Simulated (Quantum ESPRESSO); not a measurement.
# PbF2 (Fluorocronite): functionals and potentials for phonons, part 3 of 4

Wanted: the same phonon run on PbF2 (Fluorocronite) at several levels.

Quantum ESPRESSO 7.5; DFT LDA, scalar-relativistic, plane waves, PseudoDojo norm-conserving pseudopotentials.

So far, mean static dielectric tensor (ions relaxed, fixed cell): step 6 (modes with the sum rule) 22.3.

The database entry behind the starting cell differs from later determinations by our own check (0.1 to 0.3 % short, probably kX units), so it need not match the best structure at ambient conditions.

### Step 9. Self-consistent run for the response, PBE, PseudoDojo NC

Level of this step: DFT PBE, scalar-relativistic, plane waves, PseudoDojo norm-conserving pseudopotentials (Quantum ESPRESSO).

The input, scf.in:

```
&control
   calculation = 'scf'
   prefix = 'x'
   outdir = './tmp'
   pseudo_dir = './pseudo'
   tprnfor = .true.
   tstress = .true.
/
&system
   ibrav = 0
   nat = 3
   ntyp = 2
   ecutwfc = 84.0
   occupations = 'fixed'
   nbnd = 16
/
&electrons
   conv_thr = 1.0d-12
   mixing_beta = 0.7
   electron_maxstep = 100
/
ATOMIC_SPECIES
 Pb    207.2000  Pb.upf
 F      18.9984  F.upf
CELL_PARAMETERS angstrom
     0.000000000    3.000041139    3.000041139
     3.000041139    0.000000000    3.000041139
     3.000041139    3.000041139    0.000000000
ATOMIC_POSITIONS crystal
 Pb     0.000000000   0.000000000   0.000000000
 F      0.250000000   0.250000000   0.250000000
 F      0.750000000   0.750000000   0.750000000
K_POINTS automatic
 6 6 6 0 0 0
```

Run with:

```
$ OMP_NUM_THREADS=1 mpirun -n 4 pw.x -nk 4 -in scf.in > scf.out
```

The program printed:

```text
[banners, grids, parts of the stress and lines that vanish by symmetry left out]
[banner, memory and clock lines left out]
Program PWSCF v.7.5

[...]
kinetic-energy cutoff     =      84.0000  Ry
     charge density cutoff     =     336.0000  Ry
     scf convergence threshold =      1.0E-12
[...]
Exchange-correlation= PBE
                           (   1   4   3   4   0   0   0)
[...]
48 Sym. Ops., with inversion, found
[...]
number of k points=    16
[...]
End of self-consistent calculation
[...]
highest occupied, lowest unoccupied level (ev):     4.7043    9.1466
!    total energy              =    -239.56846056 Ry
[...]
convergence has been achieved in  14 iterations
[...]
atom    1 type  1   force =     0.00000000   -0.00000000   -0.00000000
     atom    2 type  2   force =     0.00000000    0.00000000    0.00000000
     atom    3 type  2   force =    -0.00000000    0.00000000    0.00000000
     Total force =     0.000000     Total SCF correction =     0.000000
[...]
total   stress  (Ry/bohr**3)                   (kbar)     P=       -0.04
[...]
XML data file, charge density, pseudopotentials, collected wavefunctions
```

Wall time 11 s (4 MPI ranks of Intel Xeon at 2.70GHz, shared host); 43 s of CPU time.

This step gave:

| Item | Value |
| --- | --- |
| pressure | -0.004 GPa |

### Step 10. Zone-centre response, PBE, PseudoDojo NC

It starts from a fresh copy of the ground state of step 9.

The input, ph.in:

```
phonons
&inputph
   prefix = 'x'
   outdir = './tmp'
   fildyn = 'g.dyn'
   tr2_ph = 1.0d-18
   epsil = .true.
/
0.000000000000 0.000000000000 0.000000000000
```

Run with:

```
$ OMP_NUM_THREADS=1 mpirun -n 4 ph.x -nk 4 -in ph.in > ph.out
```

The program printed:

```text
[banners, grids, parts of the stress and lines that vanish by symmetry left out]
[banner, memory and clock lines left out]
Program PHONON v.7.5

[...]
Exchange-correlation= PBE
                           (   1   4   3   4   0   0   0)
[...]
kinetic-energy cut-off    =      84.0000  Ry
     charge density cut-off    =     336.0000  Ry
     convergence threshold     =      1.0E-18
[...]
Exchange-correlation= PBE
                           (   1   4   3   4   0   0   0)
[...]
q = (   0.0000000   0.0000000   0.0000000 )
     49 Sym.Ops. (with q -> -q+G )
     G cutoff =  547.0937  (  38013 G-vectors)     FFT grid: ( 48, 48, 48)
     number of k points=    16
[...]
Mode symmetry, O_h (m-3m)  point group:
[...]
Dielectric constant
[...]
End of electric fields calculation
          Dielectric constant in cartesian axis
          (       3.271594471      -0.000000000      -0.000000000 )
[...]
Effective charges Sum: Mean:        0.00109
[...]
Effective charges (d Force / dE) in cartesian axis with asr applied:
           atom    1  Pb    Mean Z*:        3.14846
[...]
atom    2  F     Mean Z*:       -1.57423
[...]
atom    3  F     Mean Z*:       -1.57423
[...]
q = (    0.000000000   0.000000000   0.000000000 )
[...]
freq (    1) =      -0.026700 [THz] =      -0.890621 [cm-1]
     freq (    2) =      -0.026700 [THz] =      -0.890621 [cm-1]
     freq (    3) =      -0.026700 [THz] =      -0.890621 [cm-1]
     freq (    4) =       3.012189 [THz] =     100.475816 [cm-1]
     freq (    5) =       3.012189 [THz] =     100.475816 [cm-1]
     freq (    6) =       3.012189 [THz] =     100.475816 [cm-1]
     freq (    7) =       7.143918 [THz] =     238.295453 [cm-1]
     freq (    8) =       7.143918 [THz] =     238.295453 [cm-1]
     freq (    9) =       7.143918 [THz] =     238.295453 [cm-1]
[...]
Mode symmetry, O_h (m-3m)  point group:
     freq (   1-   3) =         -0.9  [cm-1]   --> T_1u G_15  G_4- I
     freq (   4-   6) =        100.5  [cm-1]   --> T_1u G_15  G_4- I
     freq (   7-   9) =        238.3  [cm-1]   --> T_2g G_25' G_5+ R
```

Run time: 3.6 min. Hardware: 4 MPI ranks; 14 min of CPU time.

Numbers from this step:

| Quantity | Value |
| --- | --- |
| miss of the charge sum rule | 0.001090 e |
| largest acoustic frequency at the zone centre before the sum rule | -0.89 cm⁻¹ |
| highest optical zone-centre mode (no LO-TO term) | 238.3 cm⁻¹ |
| lowest optical zone-centre mode | 100.5 cm⁻¹ |
| mean high-frequency dielectric constant | 3.272 |
| largest Born charge in size (third of the trace) | 3.149 e |

Born charge (rows field, columns displacement), before the sum rule (e), principal values of the symmetric part by kind of site:

```csv
atom,atoms with these values,low,middle,high,mean
Pb1,1,3.15,3.15,3.15,3.15
F2,2,-1.57,-1.57,-1.57,-1.57
```

In full for F2:

```
-1.57  0.00  0.00
 0.00 -1.57  0.00
 0.00  0.00 -1.57
```

The acoustic modes at Γ come out as far as 0.9 cm⁻¹ from zero, where they should vanish, a small numerical error; the Born charges miss their sum rule by 0.0011 e, which is good.

### Step 11. Modes with the sum rule, PBE, PseudoDojo NC

The input, dynmat.in:

```
&input
   fildyn = 'g.dyn'
   asr = 'simple'
   fileig = 'dynmat.eig'
   lperm = .true.
/
```

Run with:

```
$ dynmat.x -in dynmat.in > dynmat.out
```

The program printed:

```text
[banners, grids, parts of the stress and lines that vanish by symmetry left out]
[banner, memory and clock lines left out]
Program DYNMAT v.7.5

     Reading Dynamical Matrix from file g.dyn
     ...Force constants read
     ...epsilon and Z* read
     A direction for q was not specified:TO-LO splitting will be absent

     Polarizability (A^3 units)
     multiply by 0.569088 for Clausius-Mossotti correction
         9.761860   -0.000000   -0.000000
        -0.000000    9.761860    0.000000
[...]
IR activities are in (D/A)^2/amu units

# mode   [cm-1]    [THz]      IR
    1      0.00    0.0000    0.0000
    2      0.00    0.0000    0.0000
[...]
8    238.29    7.1437    0.0000
    9    238.29    7.1437    0.0000

Electronic dielectric permittivity tensor (relative, adimensional)
[...]
... with zone-center polar mode contributions
[...]
0.000000   31.145483    0.000000
         0.000000    0.000000   31.145483

[end of the log left out, with the tail of the file of modes that dynmat.x writes under the same name]
```

Elapsed: 0.68 s, on 1 thread.

This step gave:

| Property | Result |
| --- | --- |
| mean static dielectric constant | 31.15 |

Unit eigenvectors of the mass-weighted matrix after the sum rule; no LO-TO term. Modes at Γ, with each element's share of the kinetic energy:

```csv
mode,frequency (cm⁻¹),symmetry,Pb %,F %
1,0.0,acoustic,85,15
2,0.0,acoustic,85,15
3,0.0,acoustic,85,15
4,100.5,T1u,15,85
5,100.5,T1u,15,85
6,100.5,T1u,15,85
7,238.3,T2g,0,100
8,238.3,T2g,0,100
9,238.3,T2g,0,100
```

Displacements in mode 4 (100.5 cm⁻¹), the largest set to 1:
```
Pb1  0.00 -0.06 -0.18
F2   0.02  0.32  1.00
F3   0.02  0.32  1.00
```

Displacements in mode 7 (238.3 cm⁻¹), the largest set to 1:
```
Pb1  0.00  0.00  0.00
F2   1.00  0.00  0.00
F3  -1.00  0.00  0.00
```

With PBE and PseudoDojo NC the highest optical mode lies at 238 cm⁻¹, -9.0 % from the first level, in a cell 10.1 % larger.

### Step 12. A frozen mode, PBE, PseudoDojo NC

The atoms are moved along one mode, by 0.015 Å at most in any Cartesian component, and the restoring forces give its frequency without the response code: a check of the response kernel of this functional.

The input, frozen.in:

```
&control
   calculation = 'scf'
   prefix = 'x'
   outdir = './tmp'
   pseudo_dir = './pseudo'
   tprnfor = .true.
/
&system
   ibrav = 0
   nat = 3
   ntyp = 2
   ecutwfc = 84.0
   occupations = 'fixed'
   nbnd = 16
/
&electrons
   conv_thr = 1.0d-11
   mixing_beta = 0.7
   electron_maxstep = 100
/
ATOMIC_SPECIES
 Pb    207.2000  Pb.upf
 F      18.9984  F.upf
CELL_PARAMETERS angstrom
     0.000000000    3.000041139    3.000041139
     3.000041139    0.000000000    3.000041139
     3.000041139    3.000041139    0.000000000
ATOMIC_POSITIONS crystal
 Pb     0.000000000   0.000000000   0.000000000
 F      0.253960463   0.248963808   0.251039468
 F      0.746039537   0.751036192   0.748960532
K_POINTS automatic
 6 6 6 0 0 0
```

Run with:

```
$ OMP_NUM_THREADS=1 mpirun -n 4 pw.x -nk 4 -in frozen.in > frozen.out
```

The program printed:

```text
[banner, memory and clock lines left out]
Program PWSCF v.7.5

     Message from routine setup:
     using ibrav=0 with symmetry is DISCOURAGED, use correct ibrav instead

     G-vector sticks info

     bravais-lattice index     =            0
     lattice parameter (alat)  =       8.0175  a.u.
     unit-cell volume          =     364.4251 (a.u.)^3
     number of atoms/cell      =            3
     number of atomic types    =            2
     number of electrons       =        28.00
     number of Kohn-Sham states=           16
     kinetic-energy cutoff     =      84.0000  Ry
     charge density cutoff     =     336.0000  Ry
     scf convergence threshold =      1.0E-11
     mixing beta               =       0.7000
     number of iterations used =            8  plain     mixing
     Exchange-correlation= PBE
                           (   1   4   3   4   0   0   0)

     celldm(1)=   8.017539  celldm(2)=   0.000000  celldm(3)=   0.000000
     celldm(4)=   0.000000  celldm(5)=   0.000000  celldm(6)=   0.000000

     crystal axes: (cart. coord. in units of alat)
               a(1) = (   0.000000   0.707107   0.707107 )
               a(2) = (   0.707107   0.000000   0.707107 )
               a(3) = (   0.707107   0.707107   0.000000 )

     reciprocal axes: (cart. coord. in units 2 pi/alat)
               b(1) = ( -0.707107  0.707107  0.707107 )
               b(2) = (  0.707107 -0.707107  0.707107 )
               b(3) = (  0.707107  0.707107 -0.707107 )

     PseudoPot. # 1 for Pb read from file:
     ./pseudo/Pb.upf
     Pseudo is Norm-conserving + core correction, Zval = 14.0
     Using radial grid of 1678 points,  6 beta functions with:
                l(1) =   0
                l(2) =   0
                l(3) =   1
                l(4) =   1
                l(5) =   2
                l(6) =   2

     PseudoPot. # 2 for F  read from file:
     ./pseudo/F.upf
     Pseudo is Norm-conserving + core correction, Zval =  7.0
     Using radial grid of  832 points,  5 beta functions with:
                l(1) =   0
                l(2) =   0
                l(3) =   1
                l(4) =   1
                l(5) =   2

     atomic species   valence    mass     pseudopotential
     Pb               14.00   207.20000     Pb( 1.00)
     F                 7.00    18.99840     F ( 1.00)

      2 Sym. Ops., with inversion, found

   Cartesian axes

     site n.     atom                  positions (alat units)
         1        Pb     tau(   1) = (   0.0000000   0.0000000   0.0000000  )
         2        F      tau(   2) = (   0.3535557   0.3570889   0.3556212  )
         3        F      tau(   3) = (   1.0606579   1.0571247   1.0585924  )

     number of k points=   112

     Number of k-points >= 100: set verbosity='high' to print them.

     Dense  grid:    38013 G-vectors     FFT dimensions: (  48,  48,  48)

     Initial potential from superposition of free atoms

     starting charge      27.9978, renormalised to      28.0000
     Starting wfcs are   17 randomized atomic wfcs

     per-process dynamical memory:    63.6 Mb

     Self-consistent Calculation

     iteration #  1     ecut=    84.00 Ry     beta= 0.70
     Davidson diagonalization with overlap
     ethr =  1.00E-02,  avg # of iterations =  2.0

     total energy              =    -239.32022149 Ry
     estimated scf accuracy    <       0.50789409 Ry

     iteration #  2     ecut=    84.00 Ry     beta= 0.70
     Davidson diagonalization with overlap
     ethr =  1.81E-03,  avg # of iterations =  3.0

     total energy              =    -239.42599710 Ry
     estimated scf accuracy    <       0.70262547 Ry

     iteration #  3     ecut=    84.00 Ry     beta= 0.70
     Davidson diagonalization with overlap
     ethr =  1.81E-03,  avg # of iterations =  2.0

     total energy              =    -239.56730915 Ry
     estimated scf accuracy    <       0.00319703 Ry

     iteration #  4     ecut=    84.00 Ry     beta= 0.70
     Davidson diagonalization with overlap
     ethr =  1.14E-05,  avg # of iterations =  4.0

     total energy              =    -239.56841931 Ry
     estimated scf accuracy    <       0.00097856 Ry

     iteration #  5     ecut=    84.00 Ry     beta= 0.70
     Davidson diagonalization with overlap
     ethr =  3.49E-06,  avg # of iterations =  1.1

     total energy              =    -239.56829506 Ry
     estimated scf accuracy    <       0.00026056 Ry

     iteration #  6     ecut=    84.00 Ry     beta= 0.70
     Davidson diagonalization with overlap
     ethr =  9.31E-07,  avg # of iterations =  2.1

     total energy              =    -239.56837240 Ry
     estimated scf accuracy    <       0.00003398 Ry

     iteration #  7     ecut=    84.00 Ry     beta= 0.70
     Davidson diagonalization with overlap
     ethr =  1.21E-07,  avg # of iterations =  1.0

     total energy              =    -239.56837006 Ry
     estimated scf accuracy    <       0.00000825 Ry

     iteration #  8     ecut=    84.00 Ry     beta= 0.70
     Davidson diagonalization with overlap
     ethr =  2.95E-08,  avg # of iterations =  2.7

     total energy              =    -239.56837246 Ry
     estimated scf accuracy    <       0.00000036 Ry

     iteration #  9     ecut=    84.00 Ry     beta= 0.70
     Davidson diagonalization with overlap
     ethr =  1.28E-09,  avg # of iterations =  2.0

     total energy              =    -239.56837251 Ry
     estimated scf accuracy    <       0.00000001 Ry

     iteration # 10     ecut=    84.00 Ry     beta= 0.70
     Davidson diagonalization with overlap
     ethr =  4.60E-11,  avg # of iterations =  3.1

     total energy              =    -239.56837251 Ry
     estimated scf accuracy    <          2.8E-11 Ry

     iteration # 11     ecut=    84.00 Ry     beta= 0.70
     Davidson diagonalization with overlap
     ethr =  1.00E-13,  avg # of iterations =  4.7

     End of self-consistent calculation

     Number of k-points >= 100: set verbosity='high' to print the bands.

     highest occupied, lowest unoccupied level (ev):     4.7414    9.1449

!    total energy              =    -239.56837251 Ry
     estimated scf accuracy    <          1.8E-12 Ry

     The total energy is the sum of the following terms:
     one-electron contribution =     -81.01817252 Ry
     hartree contribution      =      59.61122563 Ry
     xc contribution           =     -62.14033162 Ry
     ewald contribution        =    -156.02109400 Ry

     convergence has been achieved in  11 iterations

     Forces acting on atoms (cartesian axes, Ry/au):

     atom    1 type  1   force =     0.00000000    0.00000000    0.00000000
     atom    2 type  2   force =     0.00004446   -0.00231533   -0.00135358
     atom    3 type  2   force =    -0.00004446    0.00231533    0.00135358

     Total force =     0.003793     Total SCF correction =     0.000000

     XML data file, charge density, pseudopotentials, collected wavefunctions
```

The job ended after 35 s (4 MPI ranks; 2.3 min of CPU time).

Read from the output:

| Quantity | Value |
| --- | --- |
| gap on the k-mesh | 4.404 eV |
| frequency from the forces | 238.3 cm⁻¹ |
| frequency from linear response | 238.3 cm⁻¹ |

The forces give 238.3 cm⁻¹ against 238.3 cm⁻¹ from linear response after the sum rule.

### Step 13. A frozen mode, PBE, PseudoDojo NC

The atoms are moved along one mode, by 0.015 Å at most in any Cartesian component, and the restoring forces give its frequency without the response code: a check of the response kernel of this functional.

Changes to frozen.in since step 12:

```diff
@@ -28,5 +28,5 @@
 ATOMIC_POSITIONS crystal
- Pb     0.000000000   0.000000000   0.000000000
- F      0.253960463   0.248963808   0.251039468
- F      0.746039537   0.751036192   0.748960532
+ Pb    -0.000595216  -0.000321742   0.000304390
+ F      0.253245315   0.251754617   0.248340620
+ F      0.753245315   0.751754617   0.748340620
 K_POINTS automatic
```

The program printed:

```text
[banners, grids, parts of the stress and lines that vanish by symmetry left out]
[banner, memory and clock lines left out]
Program PWSCF v.7.5

[...]
kinetic-energy cutoff     =      84.0000  Ry
     charge density cutoff     =     336.0000  Ry
     scf convergence threshold =      1.0E-11
[...]
Exchange-correlation= PBE
                           (   1   4   3   4   0   0   0)
[...]
number of k points=   112
[...]
End of self-consistent calculation
[...]
highest occupied, lowest unoccupied level (ev):     4.7044    9.1466
!    total energy              =    -239.56844536 Ry
[...]
convergence has been achieved in  14 iterations
[...]
atom    1 type  1   force =     0.00001545    0.00026173    0.00082389
     atom    2 type  2   force =     0.00000411   -0.00013015   -0.00041171
     atom    3 type  2   force =    -0.00001956   -0.00013158   -0.00041217
     Total force =     0.001059     Total SCF correction =     0.000001

     XML data file, charge density, pseudopotentials, collected wavefunctions
```

Run time: 45 s. Hardware: 4 MPI ranks.

Read from the output:

```yaml
gap_on_the_k_mesh: 4.442 eV
frequency_from_the_forces: 100.5 cm⁻¹
frequency_from_linear_response: 100.5 cm⁻¹
```

The forces give 100.5 cm⁻¹ against 100.5 cm⁻¹ from linear response after the sum rule.

### Step 14. The LO-TO splitting (0 0 1)

The input, dynmat.in:

```
&input
   fildyn = 'g.dyn'
   asr = 'simple'
   fileig = 'dynmat.eig'
   q(1) = 0.0
   q(2) = 0.0
   q(3) = 1.0
/
```

Run with:

```
$ dynmat.x -in dynmat.in > dynmat.out
```

The program printed:

```text
[banners, grids, parts of the stress and lines that vanish by symmetry left out]
[banner, memory and clock lines left out]
Program DYNMAT v.7.5

     Reading Dynamical Matrix from file g.dyn
     ...Force constants read
     ...epsilon and Z* read

     Polarizability (A^3 units)
     multiply by 0.569088 for Clausius-Mossotti correction
         9.761860   -0.000000   -0.000000
        -0.000000    9.761860    0.000000
        -0.000000   -0.000000    9.761860

     IR activities are in (D/A)^2/amu units

# mode   [cm-1]    [THz]      IR
    1     -0.00   -0.0000    0.0000
    2      0.00    0.0000    0.0000
[...]
8    238.29    7.1437    0.0000
    9    309.96    9.2925    7.1227

[end of the log left out, with the tail of the file of modes that dynmat.x writes under the same name]
```

Run time: 0.66 s. Hardware: 1 thread.

Read from the output:

| Property | Result |
| --- | --- |
| highest mode moved by the LO-TO term | 310.0 cm⁻¹ |

Zone-centre frequencies as printed; negative means imaginary. Modes:

```csv
mode,frequency (cm⁻¹)
1,0
2,0
3,0
4,100.5
5,100.5
6,238.3
7,238.3
8,238.3
9,310
```

The field moves one mode, from 100 to 310 cm⁻¹; the others stay.

(Part 3 of 4 ends here.)

[Host names and launcher messages were left out of these logs when they were recorded.]

[Logs are printed without paths, hosts, clocks, repeated set-up lines and the standing remarks that a program may print on its own settings, such as how far it seeks lower states.]

[Hosts, paths, dates, database ids (printed as entryN), source tags and the programs' standing remarks are cut or masked in the printed files.]
